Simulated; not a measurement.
**TeO2 (P2_12_12_1): relaxation for a chemical potential**

A reference phase for chemical potentials: TeO2 (P2_12_12_1).

Method: plane-wave PAW DFT, r2SCAN; relaxation of a reference phase for chemical potentials; PAW set soft_1.

## 1. The structure

Symmetry: P2_12_12_1, No. 19, orthorhombic system. Conventional cell: a = 4.407 Å, b = 4.871 Å, c = 8.729 Å, α = 90.00°, β = 90.00°, γ = 90.00°. Nearest to Te lie 4 O at 1.86 to 2.18 Å. Nearest to O lie 2 Te at 1.91 to 2.07 Å. Nearest to O lie 2 Te at 1.86 to 2.18 Å. Farther neighbours and most contacts between anions are not listed.

## 2. Reference phase

Lattice and positions are set free, within the symmetry that the program keeps.

Input file r2scan/input.yaml:

```yaml
crystal:
  lattice:
    - [4.4072814, 0.0, 0.0]
    - [0.0, 4.8709579, 0.0]
    - [0.0, 0.0, 8.7285118]
  atoms:
    - { symbol: Te, position: [0.37677337, 0.02985562, 0.60227173] }
    - { symbol: Te, position: [0.87677337, 0.47014438, 0.39772827] }
    - { symbol: Te, position: [0.62322663, 0.52985562, 0.89772827] }
    - { symbol: Te, position: [0.12322663, 0.97014438, 0.10227173] }
    - { symbol: O, position: [0.77162367, 0.14245928, 0.53909558] }
    - { symbol: O, position: [0.27162367, 0.35754072, 0.46090442] }
    - { symbol: O, position: [0.22837633, 0.64245928, 0.96090442] }
    - { symbol: O, position: [0.72837633, 0.85754072, 0.03909558] }
    - { symbol: O, position: [0.1719467, 0.75738133, 0.27736095] }
    - { symbol: O, position: [0.6719467, 0.74261867, 0.72263905] }
    - { symbol: O, position: [0.8280533, 0.25738133, 0.22263905] }
    - { symbol: O, position: [0.3280533, 0.24261867, 0.77736095] }
basis:
  ecutwfc: 500
  xc_grid: 2
hamiltonian:
  xc: r2scan
  pseudopotentials: { kind: paw, paw: { folder: soft_1 } }
kpoints:
  mp_grid: { grid: [6, 6, 3] }
scf:
  occupations: { method: fermi_dirac, width: 0.01 }
  max_iter: 150
output:
  forces: true
  stress: true
relax:
  f_tol: 0.01
  max_steps: 60
  cell: {}
checkpoint:
  write: "../r2scan.run"
  compress: false
  write_wavefunctions: false
  write_every: 100000
```

Command:

```
dft run input.yaml --threads 4 --pin off --max-ram 6594MiB --backend cpu --events-out ev --progress --plain --runs-dir out
```

Numbers of over 12 decimals in the logs are rounded to 6 here.

The log of the run:

```text
[... repeated set-up lines and file paths are left out, and long positions are rounded to six places ...]
Engine: dft, x86_64-unknown-linux-gnu
Pseudopotentials: kind: paw
Pseudopotential: Te, paw, valence charge 16, recommended cutoff 500 eV (meta_gga), soft_1/Te.paw
Pseudopotential: O, paw, valence charge 6, recommended cutoff 500 eV (meta_gga), soft_1/O.paw
Functional definition: r2SCAN
  parameter k0 = 0.174
  parameter k1 = 0.065
  parameter a1 = 4.9479
  exchange = r2scan_x(k0 = k0, k1 = k1, a1 = a1)
  correlation = r2scan_c
Crystal: 12 atoms, lattice volume = 187.381 Å³
Basis set: ecut = 500 eV, 4695 PW (Γ), exchange–correlation on 72×72×128 points (8 copies of the dense FFT grid, shifted against one another)
Bands: 68, of which v1, the nominal top of the filled ones, is band 56 counted from 1 (55 counted from 0)
Symmetry: 4 space group operations
Space group: P212121 (ITA 19), of the structure as read, at distance tolerance 5.7e-5 Å
k-points: 32 of 108 (time reversal used)
Non-local potential: Te, projectors of the file, l = 0: 2, l = 1: 2, l = 2: 2, l = 3: 1
Non-local potential: O, projectors of the file, l = 0: 2, l = 1: 2, l = 2: 1
PAW form: soft (Blöchl's): semilocal exchange-correlation on the pseudo side does not see the compensation charge
PAW frozen core: Te, regenerated for the run's functional (the file was generated under x = pbe(κ = 0.804, μ = 0.219515), c = pbe(β = 0.066725))
PAW frozen core: O, regenerated for the run's functional (the file was generated under x = pbe(κ = 0.804, μ = 0.219515), c = pbe(β = 0.066725))
PAW one-centre angular grid: Te, 590 points (default); XC on 160 Gauss nodes
PAW one-centre angular grid: O, 302 points (default); XC on 160 Gauss nodes
Initial density: superposition of atomic densities (chi_scale 0.1, normalization cell, long waves kept (reshape's long-wave potential 0.02 eV rms))
Initial wavefunctions: pseudopotential atomic-orbital guess
Functional: x = r2scan, c = r2scan; τ floored in thin density (d = 2e-4 eV/Å³)
SCF iter   1: F=—  HF=-32520.560121 eV  |F-HF|=—  |Δ(HF+E_count)|=         —  Δρ=7.18e-2  dr2=8.30e0  dr2_τ=1.13e0  ethr=3.10e-3  ⟨swp⟩=6.0  Hψ=8805  notcnv=0
preconditioner: auto → Resta (q_TF=auto, 2.504 Å⁻¹)  ε∞=3.9  [insulator: Δε(μ)=3.769 eV  Ē_g=13.628 eV  σ=0.010 eV  W_gap=1.00  n_scr=46 (ndim 8)  ℏωp=23.0 eV  f_vac=0.048  D(μ)=0.00/eV (n_scr^D=0)  ε∞_Penn≈3.9]
SCF iter   2: F=—  HF=-32519.923442 eV  |F-HF|=—  |Δ(HF+E_count)|=   6.37e-1  Δρ=3.51e-2  dr2=1.11e0  dr2_τ=1.69e-1  ethr=3.10e-3  ⟨swp⟩=3.0  Hψ=4165  notcnv=0  defer=205
SCF iter   3: F=—  HF=-32520.174784 eV  |F-HF|=—  |Δ(HF+E_count)|=   2.51e-1  Δρ=1.41e-2  dr2=2.64e-1  dr2_τ=1.74e-2  ethr=9.88e-4  ⟨swp⟩=3.0  Hψ=3942  notcnv=0  defer=109
automatic band count: iteration 3 solves 65 bands in place of 68: the levels show a gap, and the empty bands left out lie too high to hold charge; the band table lists the bands solved (type scf.n_extra_bands for more)
SCF iter   4: F=—  HF=-32520.255111 eV  |F-HF|=—  |Δ(HF+E_count)|=   8.03e-2  Δρ=2.79e-3  dr2=7.62e-3  dr2_τ=7.29e-4  ethr=2.36e-4  ⟨swp⟩=2.9  Hψ=3219  notcnv=0  defer=109
SCF iter   5: F=—  HF=-32520.262145 eV  |F-HF|=—  |Δ(HF+E_count)|=   7.03e-3  Δρ=7.75e-4  dr2=8.22e-4  dr2_τ=9.54e-5  ethr=6.80e-6  ⟨swp⟩=3.0  Hψ=3481  notcnv=0  defer=109
SCF iter   6: F=—  HF=-32520.262482 eV  |F-HF|=—  |Δ(HF+E_count)|=   3.37e-4  Δρ=5.26e-4  dr2=4.12e-4  dr2_τ=4.54e-5  ethr=7.34e-7  ⟨swp⟩=2.0  Hψ=3302  notcnv=0  defer=109
SCF iter   7: F=—  HF=-32520.262480 eV  |F-HF|=—  |Δ(HF+E_count)|=   1.34e-6  Δρ=1.45e-4  dr2=3.64e-5  dr2_τ=1.37e-6  ethr=3.68e-7  ⟨swp⟩=2.1  Hψ=2715  notcnv=0  defer=109
SCF iter   8: F=—  HF=-32520.262624 eV  |F-HF|=—  |Δ(HF+E_count)|=   1.43e-4  Δρ=3.76e-5  dr2=2.52e-6  dr2_τ=7.57e-8  ethr=3.25e-8  ⟨swp⟩=2.8  Hψ=3735  notcnv=0  defer=109
SCF iter   9: F=—  HF=-32520.262625 eV  |F-HF|=—  |Δ(HF+E_count)|=   9.88e-7  Δρ=6.77e-6  dr2=1.02e-7  dr2_τ=3.75e-9  ethr=2.25e-9  ⟨swp⟩=2.0  Hψ=2806  notcnv=0  defer=109
SCF iter  10: F=-32520.262625 eV  HF=-32520.262625 eV  |F-HF|=8.00e-11  |Δ(HF+E_count)|=   3.42e-8  Δρ=1.64e-6  dr2=4.41e-9  dr2_τ=2.72e-10  ethr=8.93e-11  ⟨swp⟩=5.0  Hψ=7954  notcnv=0
SCF 1 converged in 10 iterations: F = -32520.262625 eV  dr2 = 4.41e-9
  greatest PAW one-centre occupation: 0.998 electrons in one spin orbital (limit 2), on the Te atom at site 3 (counted from 0), in its partial waves of l = 2
relax step   1: F+E_penalty+E_count = -32520.26262475 eV  Δ(F+E_penalty+E_count) = +0.000e0 eV  max|allowed force component| = 5.412e-2 eV/Å  Δτ_max = 0.0000 Å  P = +0.277 GPa  Ω = 187.381 Å³  (10 SCF iters, dr2 threshold 1.00e-7 eV, accepted)
[... the SCF cycles and remarks between the steps are left out from here to the last step ...]
relax step   2: F+E_penalty+E_count = -32520.26476069 eV  Δ(F+E_penalty+E_count) = -2.136e-3 eV  max|allowed force component| = 4.058e-2 eV/Å  Δτ_max = 0.0192 Å  P = -0.127 GPa  Ω = 190.028 Å³  energy of the carried Pulay correction = -1.437e-3 eV  (7 SCF iters, dr2 threshold 4.38e-7 eV, accepted)
relax step   3: F+E_penalty+E_count = -32520.26538810 eV  Δ(F+E_penalty+E_count) = -6.274e-4 eV  max|allowed force component| = 2.476e-2 eV/Å  Δτ_max = 0.0050 Å  P = -0.119 GPa  Ω = 190.112 Å³  energy of the carried Pulay correction = -1.482e-3 eV  (6 SCF iters, dr2 threshold 1.03e-7 eV, accepted)
relax step   4: F+E_penalty+E_count = -32520.26559200 eV  Δ(F+E_penalty+E_count) = -2.039e-4 eV  max|allowed force component| = 1.438e-2 eV/Å  Δτ_max = 0.0029 Å  P = +0.019 GPa  Ω = 190.049 Å³  energy of the carried Pulay correction = -1.449e-3 eV  (6 SCF iters, dr2 threshold 4.24e-8 eV, accepted)
relax step   5: F+E_penalty+E_count = -32520.26561808 eV  Δ(F+E_penalty+E_count) = -2.608e-5 eV  max|allowed force component| = 1.117e-2 eV/Å  Δτ_max = 0.0017 Å  P = +0.014 GPa  Ω = 190.095 Å³  energy of the carried Pulay correction = -1.473e-3 eV  (6 SCF iters, dr2 threshold 1.29e-8 eV, accepted)
relax step   6: F+E_penalty+E_count = -32520.26566902 eV  Δ(F+E_penalty+E_count) = -5.095e-5 eV  max|allowed force component| = 4.217e-3 eV/Å  Δτ_max = 0.0052 Å  P = +0.005 GPa  Ω = 190.159 Å³  energy of the carried Pulay correction = -1.508e-3 eV  (7 SCF iters, dr2 threshold 7.80e-9 eV, accepted)
Basis set: ecut = 500 eV, 4773 PW (Γ), exchange–correlation on 72×72×144 points (8 copies of the dense FFT grid, shifted against one another)
Initial wavefunctions: pseudopotential atomic-orbital guess (no wavefunctions were taken with the density)
iter 1 solved again at ethr=2.63e-7 eV; its pass at ethr=3.10e-3 eV (dr2=2.94e-4 eV) is discarded
SCF iter   1: F=—  HF=-32520.267028 eV  |F-HF|=—  |Δ(HF+E_count)|=         —  Δρ=7.07e-5  dr2=4.31e-7  dr2_τ=1.17e-6  ethr=2.63e-7  ⟨swp⟩=5.0  Hψ=17041  notcnv=0
SCF iter   2: F=—  HF=-32520.267184 eV  |F-HF|=—  |Δ(HF+E_count)|=   1.56e-4  Δρ=3.61e-5  dr2=1.24e-7  dr2_τ=7.99e-7  ethr=3.85e-10  ⟨swp⟩=2.1  Hψ=3458  notcnv=0
SCF iter   3: F=—  HF=-32520.267188 eV  |F-HF|=—  |Δ(HF+E_count)|=   3.57e-6  Δρ=3.12e-6  dr2=1.20e-8  dr2_τ=3.01e-9  ethr=1.11e-10  ⟨swp⟩=2.0  Hψ=3328  notcnv=0
SCF iter   4: F=—  HF=-32520.267188 eV  |F-HF|=—  |Δ(HF+E_count)|=  4.98e-10  Δρ=6.55e-7  dr2=4.28e-10  dr2_τ=1.64e-10  ethr=1.07e-11  ⟨swp⟩=2.1  Hψ=3081  notcnv=0
SCF iter   5: F=-32520.267188 eV  HF=-32520.267188 eV  |F-HF|=3.64e-12  |Δ(HF+E_count)|=  5.06e-10  Δρ=2.80e-7  dr2=8.14e-11  dr2_τ=1.45e-11  ethr=1.00e-12  ⟨swp⟩=4.9  Hψ=7701  notcnv=0
SCF 7 converged in 5 iterations: F = -32520.267188 eV  dr2 = 8.14e-11
relax step   7: F+E_penalty+E_count = -32520.26718752 eV  Δ(F+E_penalty+E_count) = -1.518e-3 eV  max|allowed force component| = 4.148e-3 eV/Å  Δτ_max = 0.0000 Å  P = +0.002 GPa  Ω = 190.159 Å³  stress off target by 9.95e-3 GPa  SCF on the basis re-selected at this cell (its energy is not comparable with the rows above)  (5 SCF iters)
basis re-selected at this cell: Δ(F+E_penalty+E_count) = -1.518e-3 eV, ΔP = -0.003 GPa vs the last step (what re-selecting the basis moved, of the pressure what is left beyond the Pulay correction that the steps carried, after the strain that the cell walked [...]
SCF converged after 5 iterations
Free energy (F): -32520.267188 eV
Harris-Foulkes:  -32520.267188 eV  (|F-HF|=3.64e-12)
Internal energy: -32520.267188 eV  (E = F + TS)
E sigma→0 (E₀):  -32520.267188 eV
Fermi energy:    8.456328 eV
--- Per-component energies (eV) ---
  E_band       = -1300.366396
  E_kinetic    = 2049.658065
  E_local      = -10017.059657  (includes V_loc(G=0)·N_el)
  E_nonlocal   = 663.784351
  E_hartree    = 4568.921013
  E_xc         = -1024.154726
  E_vxc        = -1259.089367  (∫ρ·V_xc dr)
  E_paw        = -20081.901073  (= ΣΔE_a)
  E_vpaw       = -1955.652757  (= ΣTr[D̂ρ^β])
  E_aug_tail   = 0.002213  (compensation charges beyond the density's cutoff)
  E_vtau       = 80.148892  (kinetic-family band-sum trace: ∫τ·v_τ [+ j·A + Jᵃ·Aᵃ] dr)
  E_ewald      = -8680.401339
  E_core_change = 0.883965  (= ΣΔE_core)
  E_smearing   = -0.000000  (= −TS)
  E_closure    = 0.000000  (closes the sum)
  Σ components = -32520.267188   (vs F -32520.267188, Δ=0.00e0)
--- Forces (eV/Å), atoms counted from 1 ---
  atom   1  Te     0.00229260     0.00023888    -0.00414797
  atom   2  Te     0.00229260    -0.00023888     0.00414797
  atom   3  Te    -0.00229260     0.00023888     0.00414797
  atom   4  Te    -0.00229260    -0.00023888    -0.00414797
  atom   5  O     -0.00152221    -0.00058095     0.00099641
  atom   6  O     -0.00152221     0.00058095    -0.00099641
  atom   7  O      0.00152221    -0.00058095    -0.00099641
  atom   8  O      0.00152221     0.00058095     0.00099641
  atom   9  O      0.00252009    -0.00187334     0.00256260
  atom  10  O      0.00252009     0.00187334    -0.00256260
  atom  11  O     -0.00252009    -0.00187334    -0.00256260
  atom  12  O     -0.00252009     0.00187334     0.00256260
  max |Σ_I F_I| component: 4.34e-18 eV/Å
--- Stress (GPa, compression-positive) ---
        0.008344      -0.000000       0.000000
       -0.000000      -0.009951       0.000000
        0.000000       0.000000       0.008266
  P = ⅓ Tr σ = 0.0022 GPa (0.022 kbar)
--- Relaxed structure (6 steps of the walk, 6 accepted, 1 SCFs on fresh bases) ---
  F+E_penalty+E_count = -32520.26718752 eV   max|allowed force component| = 4.148e-3 eV/Å   (the final SCF, on the basis selected at the relaxed cell)
  cell:  # Å, volume = 190.1593 Å³
    - [4.433628, -2.1794183959299896e-18, 0]
    - [-2.4087082919326436e-18, 4.885231, 0]
    - [0, 0, 8.779571]
  atoms:
    - { symbol: Te, position: [0.381274, 0.032326, 0.602503] }
    - { symbol: Te, position: [0.881274, 0.467674, 0.397497] }
    - { symbol: Te, position: [0.618726, 0.532326, 0.897497] }
    - { symbol: Te, position: [0.118726, 0.967674, 0.102503] }
    - { symbol: O, position: [0.773835, 0.143131, 0.539790] }
    - { symbol: O, position: [0.273835, 0.356869, 0.460210] }
    - { symbol: O, position: [0.226165, 0.643131, 0.960210] }
    - { symbol: O, position: [0.726165, 0.856869, 0.039790] }
    - { symbol: O, position: [0.170502, 0.753465, 0.275207] }
    - { symbol: O, position: [0.670502, 0.746535, 0.724793] }
    - { symbol: O, position: [0.829498, 0.253465, 0.224793] }
    - { symbol: O, position: [0.329498, 0.246535, 0.775207] }
```

The job ended after 64 s (4 threads of Intel Xeon Platinum 8375C at 2.90GHz (Ice Lake), shared host; peak memory 0.92 GiB; 4.1 min of CPU time).

Step by step:

```tsv
step	energy less that of the first step (eV)	largest force component (eV/Å)	pressure (GPa)	volume (Å³)
1	0.0000	0.0541	0.28	187.38
2	-0.0021	0.0406	-0.13	190.03
3	-0.0028	0.0248	-0.12	190.11
4	-0.0030	0.0144	0.02	190.05
5	-0.0030	0.0112	0.01	190.09
6	-0.0030	0.0042	0.01	190.16
7*	-0.0046	0.0041	0.00	190.16
```

Relaxation steps marked * repeat the geometry before them on a plane-wave basis chosen anew for their cell, so energy and pressure can jump there.

The run keeps the 4 symmetry operations that it works with, so distortions that break them were not tested.

```tsv
conventional cell, symmetrised	before	after	change
a (Å)	4.407	4.434	+0.6 %
b (Å)	4.871	4.885	+0.3 %
c (Å)	8.729	8.780	+0.6 %
volume (Å³/atom)	15.62	15.85	+1.5 %
```

The atoms that moved most (Å, as changes of fractional coordinates times the final cell):

```tsv
atom	dx	dy	dz	length
O9	-0.006	-0.019	-0.019	0.028
O11	0.006	-0.019	0.019	0.028
O12	0.006	0.019	-0.019	0.028
O10	-0.006	0.019	0.019	0.028
Te1	0.020	0.012	0.002	0.023
Te4	-0.020	-0.012	0.002	0.023
Te3	-0.020	0.012	-0.002	0.023
Te2	0.020	-0.012	-0.002	0.023
```

Final coordinates:

```xyz
12
Lattice="4.4336 0.0000 0.0000 0.0000 4.8852 0.0000 0.0000 0.0000 8.7796" Properties=species:S:1:pos:R:3 pbc="T T T"
Te    1.6904    0.1579    5.2897
Te    3.9072    2.2847    3.4899
Te    2.7432    2.6005    7.8796
Te    0.5264    4.7273    0.8999
O     3.4309    0.6992    4.7391
O     1.2141    1.7434    4.0404
O     1.0027    3.1418    8.4302
O     3.2195    4.1860    0.3493
O     0.7559    3.6808    2.4162
O     2.9728    3.6470    6.3634
O     3.6777    1.2382    1.9736
O     1.4609    1.2044    6.8060
```

This step gave:

| Item | Value |
| --- | --- |
| energy per atom on the program's zero | -2710.0223 eV |

The relaxation ends with a largest force component of 0.0041 eV/Å and a pressure of 0.00 GPa.

## 3. Summary of results

```json
{
  "formation energy from Te (trigonal tellurium) and O (O2 molecule)": "-1.061 eV/atom",
  "volume per atom, start and end": "15.62 and 15.85 Å³",
  "cell vectors at the end, lengths": "4.434, 4.885, 8.780 Å"
}
```

The cell grew by 1.5 % in volume. First to last step the energy falls by 0.005 eV, across changes of basis; the largest move, 0.028 Å, is that of O9 and 3 other atoms alike. The energy per atom is on the program's own zero and has a meaning only in differences between runs alike.

[Logs are printed without paths, hosts, clocks, repeated set-up lines and the standing remarks that a program may print on its own settings, such as how far it seeks lower states.]

[Elemental Th, Pa, Ac and Ra were run at their measured lattice, without relaxation.]

[Hosts, paths, dates, database ids (printed as entryN), source tags and the programs' standing remarks are cut or masked in the printed files.]
